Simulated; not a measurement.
## LaTe (Fm-3m): heat capacity C_V against temperature, fitted and tested on a withheld row

System: LaTe (Fm-3m), 1 La and 1 Te in the cell. Cell as run: a = 4.518, b = 4.518, c = 4.518 Å, angles 60.0, 60.0, 60.0°, 2 atoms. From the study “Lattice dynamics of LaTe (Fm-3m)”.

Method: DFT PBEsol, scalar-relativistic, plane waves, PAW; PAW set soft_1. Settings shared by all rows: cutoff 420 eV, 12×12×12 k-mesh, 4×4×4 q-mesh, Methfessel-Paxton occupations, smearing width 0.2 eV, PAW set soft 1. The phonon runs are without spin polarisation, although the cell has an odd electron count. Spin-orbit coupling is left out, which can matter for the heavy elements here. These are harmonic frequencies at zero temperature: anharmonic shifts, linewidths and thermal expansion are left out.

Harmonic thermodynamic functions per atom, from the density of states. Interpolated from a 4×4×4 q mesh.

Results; the value marked ? is withheld:

```
temperature (K)  heat capacity C_V (J/mol-atom/K)
              0                              0.00
             50                             13.04
            100                             20.54
            200                             23.70
            300                             24.38
            400                             24.62
            500                             24.74
            600                             24.80
            700                             24.84
            800                             24.86
            900                             24.88
           1000                                 ?
```

Q: What heat capacity C_V should the row at temperature = 1000 K hold? Fit a suitable law to the other rows.

**Law.** At high temperature the harmonic heat capacity approaches 3R as C_V = 3R (1 − Θ²/20T² + b/T⁴), a parabola in 1/T², with Θ the second-moment Debye temperature. Only rows above 0.85 × 3R are used. In symbols, C_V = c0 + c1 w + c2 w², w = 10⁴/T², with heat capacity C_V in J/mol-atom/K.

**Fit.** Least squares on 8 rows gives c0 = 24.943, c1 = -5.1634 and c2 = 0.76668.

```
temperature (K)         w  computed     fit  computed − fit
            200      0.25     23.70  23.700           0.000
            300   0.11111     24.38  24.379           0.001
            400    0.0625     24.62  24.623          -0.003
            500      0.04     24.74  24.738           0.002
            600  0.027778     24.80  24.800           0.000
            700  0.020408     24.84  24.838           0.002
            800  0.015625     24.86  24.863          -0.003
            900  0.012346     24.88  24.879           0.001
```

The intercept, 24.94, stands against 3R = 24.94 J/(mol K). From the linear term, Θ = √(−20 × 10⁴ c1 / c0) = 203 K.

**Prediction.** At temperature = 1000 K, w = 0.01, so the law predicts 24.891 J/mol-atom/K. The computed value is 24.89 J/mol-atom/K, within one unit of its last digit of the prediction. The row lies beyond the fitted rows, so this is an extrapolation. The miss is of the size of the rounding of the printed values.

Measured cost: 9.4 min on 4 threads of Arm Neoverse V1, shared host (DFPT phonons, PBEsol, LaTe, 2 atoms, k-mesh 12×12×12, cutoff 420 eV, q-mesh 4×4×4).

[Logs are printed without paths, hosts, clocks, repeated set-up lines and the standing remarks that a program may print on its own settings, such as how far it seeks lower states.]

[Hosts, paths, dates, database ids (printed as entryN), source tags and the programs' standing remarks are cut or masked in the printed files.]
